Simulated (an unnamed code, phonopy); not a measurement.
Records of electronic-structure calculations.

## AgBr (Fm-3m): phonons against volume

Symmetry: Fm-3m, No. 225, cubic system. The conventional cell has a = 5.584 Å, b = 5.584 Å, c = 5.584 Å, α = 90.00°, β = 90.00°, γ = 90.00°. Nearest to Ag lie 6 Br at 2.79 Å. Nearest to Br lie 6 Ag at 2.79 Å. Farther neighbours and most contacts between anions are not listed.

```
method                                 : DFT LDA, scalar-relativistic, plane waves, PAW
program                                : the unnamed code and phonopy 4.10.0
settings of one run                    : cutoff 420 eV, 12×12×12 k-mesh, fixed occupations, 4×4×4 q-mesh
cost                                   : 14 runs, 31 min in all on 4 threads of Arm Neoverse V1, shared host (the runs of this entry)
notes                                  : The database entry behind the starting cell differs from later determinations by our own check (about 0.6 % short of the room-temperature cell).
volume expansion coefficient at 300 K  : 115.7 1e-6/K
isothermal bulk modulus at 300 K       : 44.77 GPa
C_P at 300 K                           : 27.04 J/mol-atom/K
Grüneisen parameter at 300 K           : 2.836
mean mode Grüneisen parameter at 300 K : 2.37
```

Near room temperature AgBr expands by 116 × 10⁻⁶/K in volume by LDA, with C_P = 27.0 J/(mol K) per mole of atoms and B_T = 44.8 GPa. The table stops at 375 K because beyond it the fitted volume comes within 1 % of the largest computed cell, where the fit loses its support.

[Logs are printed without paths, hosts, clocks, repeated set-up lines and the standing remarks that a program may print on its own settings, such as how far it seeks lower states.]

[Hosts, paths, dates, database ids (printed as entryN), source tags and the programs' standing remarks are cut or masked in the printed files.]

[A step with changed settings may run another functional than the one named; its input shows which.]
